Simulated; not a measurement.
The crystal is CaSnO3 (R-3).

It takes space group R-3 (No. 148, trigonal). The conventional cell has a = 5.487 Å, b = 5.487 Å, c = 15.287 Å, α = 90.00°, β = 90.00°, γ = 120.00°. Nearest to Ca lie 6 O at 2.29 to 2.57 Å. Sn has 6 O at 2.01 to 2.06 Å nearest. Nearest to O lie 2 Sn at 2.01 to 2.06 Å and 2 Ca at 2.29 to 2.57 Å. Farther neighbours and most contacts between anions are not listed.

```xyz
10
Lattice="2.7435 1.5840 5.0955 -2.7435 1.5840 5.0955 0.0000 -3.1679 5.0955" Properties=species:S:1:pos:R:3 pbc="T T T"
Ca    0.0000    0.0000    9.6764
Ca    0.0000    0.0000    5.6101
Sn    0.0000    0.0000   12.9125
Sn    0.0000    0.0000    2.3740
O     2.0851   -0.0855    6.5579
O    -1.1166   -1.7630    6.5579
O    -0.9685    1.8485    6.5579
O    -2.0851    0.0855    8.7286
O     1.1166    1.7630    8.7286
O     0.9685   -1.8485    8.7286
```

The cell and positions come from the Crystallography Open Database and are kept as given unless a step says otherwise.

Gaps computed with an electronic-structure code without a self-energy: LDA 3.24 eV.

Q: What gap should G0W0 on LDA give (4×4×4 mesh, 1567 empty bands, screening to 300 eV, hard PAW files)?

About 5.28 eV: on its mesh the run moves the gap from 3.27 eV by +2.04 eV, and the mesh misses the edges by 0.03 eV. Bands and cutoff are finite, so the gap is not at the basis limit. The miss can reach some tenths of an eV and take either sign; the mesh is an error of its own. The many-body steps are scalar-relativistic: spin-orbit coupling is not in them.

Measured cost of the runs behind these results (LDA, CaSnO3, 10 atoms), all on 1 × NVIDIA H100 80GB HBM3 (shared by up to 3 runs) with 3 threads of AMD EPYC 7R13 (Zen 3), shared host:

| run | k-mesh | cutoff | empty bands | screening cutoff | frequencies | wall time |
| --- | --- | --- | --- | --- | --- | --- |
| SCF and bands | 6×6×6 | 420 eV | – | – | – | 3 s |
| G0W0 | 4×4×4 | 930 eV | 1567 | 300 eV | contour deformation | 5 min |

[Paths, hosts, dates, memory and timing lines, banners, echoed tables and standing remarks are left out of the program output.]

[Logs are printed without paths, hosts, clocks, repeated set-up lines and the standing remarks that a program may print on its own settings, such as how far it seeks lower states.]

[Runs of the session that timed out or met a known fault of the program may be left out.]

[Cells called generated may have been cut or substituted from an entry of the Crystallography Open Database or the Materials Project.]

[Hosts, paths, dates, database ids (printed as entryN), source tags and the programs' standing remarks are cut or masked in the printed files.]
